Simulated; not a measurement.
An input for the program (RbCaH3 (Pm-3m)):

```yaml
crystal:
  lattice:
    - [4.547, 0.0, 0.0]
    - [0.0, 4.547, 0.0]
    - [0.0, 0.0, 4.547]
  atoms:
    - { symbol: Rb, position: [0.0, 0.0, 0.0] }
    - { symbol: Ca, position: [0.5, 0.5, 0.5] }
    - { symbol: H, position: [0.0, 0.5, 0.5] }
    - { symbol: H, position: [0.5, 0.0, 0.5] }
    - { symbol: H, position: [0.5, 0.5, 0.0] }
kpoints:
  mp_grid: { grid: [4, 4, 4] }
hamiltonian:
  xc: pbe
scf:
  occupations: { method: fixed }
gw:
  n_empty_bands: 603
  ecut_chi: 200.0
  qp_bands: [v2, c2]
  qp_kpoints: band_edges
  screening: { model: godby_needs }
```

```sh
dft run input.yaml --threads 3 --pin off --max-ram 64512MiB --backend cuda --events-out ev --progress --plain --runs-dir out --devices 1 --max-vram 24GiB  # rebuilt from the run's record
```

How long will it take on 1 × NVIDIA H100 80GB HBM3 (shared by 3 runs) with 3 threads of AMD EPYC 7R13 (Zen 3), shared host, and how much memory?

It took 24 s; on shared hardware allow 12 s to 48 s. Peak host memory was 2.8 GiB. The sizes that set the cost: 1839 plane waves a state, 10 irreducible k points, 614 bands summed, 619 plane waves in the screening and 6 SCF cycles.

The screening grows as filled bands × empty bands × pairs of k points, times the square of the screening basis for the matrix.

[Paths, hosts, dates, memory and timing lines, banners, echoed tables and standing remarks are left out of the program output.]

[Logs are printed without paths, hosts, clocks, repeated set-up lines and the standing remarks that a program may print on its own settings, such as how far it seeks lower states.]

[Runs of the session that timed out or met a known fault of the program may be left out.]

[Cells called generated may have been cut or substituted from an entry of the Crystallography Open Database or the Materials Project.]

[Hosts, paths, dates, database ids (printed as entryN), source tags and the programs' standing remarks are cut or masked in the printed files.]
